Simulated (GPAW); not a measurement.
```xyz
5
Lattice="3.847 2.221 3.178 -3.847 2.221 3.178 0.000 -4.442 3.178" Properties=species:S:1:pos:R:3 pbc="T T T" subject="Near-edge structure at the Cl K edge of CsGeCl3 (R3m)" method="X-ray absorption from dipole matrix elements to empty bands, plane-wave PAW LDA (and 1 further level or step)" program="GPAW 26.7.0" settings_of_one_run="absorber element Cl, edge K, core hole FCH, cutoff 430 eV, 4×4×4 k-mesh, smearing width 0.02 eV, charge keyword 0 e, hole distance 5.462 Å, k mesh spectrum 4×4×4, empty bands 100, core width tabulated 0.64 eV" cost="7 runs, 3.8 min in all on 4 MPI ranks of Intel Xeon Platinum 8488C (Sapphire Rapids), shared host (the runs of this entry)" notes="The holes are only 5.5 Å apart, so the shape is probably not converged with cell size; no larger cell was run here. The mesh is coarse (0.29 Å⁻¹ between points), so small maxima may be mesh ripples. The structure is a computed Materials Project entry and may be a hypothetical form." absorber_and_edge="Cl K, atom 3 of the ground-state input (counted from 1)" surroundings="1 Ge at 2.37 Å (terminal, site symmetry m)" highest_intensity_below_16_ev="2.4 eV above the zero, height 1.58" photon_energy_of_the_zero_with_the_added_terms="2807.4 eV (raw 2825.2 eV; LDA puts this hole about 10 eV below PBE, itself good to a few eV)"
Cs    0.000    0.000    9.520
Ge    0.000    0.000    4.916
Cl    1.738    1.004    6.172
Cl   -1.738    1.004    6.172
Cl    0.000   -2.007    6.172
```

[Logs are printed without paths, hosts, clocks, repeated set-up lines and the standing remarks that a program may print on its own settings, such as how far it seeks lower states.]

[Hosts, paths, dates, database ids (printed as entryN), source tags and the programs' standing remarks are cut or masked in the printed files.]

[Lists of maxima count a maximum above −3 eV only where it reaches 4 % of the highest in the window and stands out from its surroundings by 2 % of it (1.5 % where it reaches 55 %); shoulders and weaker maxima are passed over, and of the rest the first, up to two pre-edge ones and the few strongest are named.]
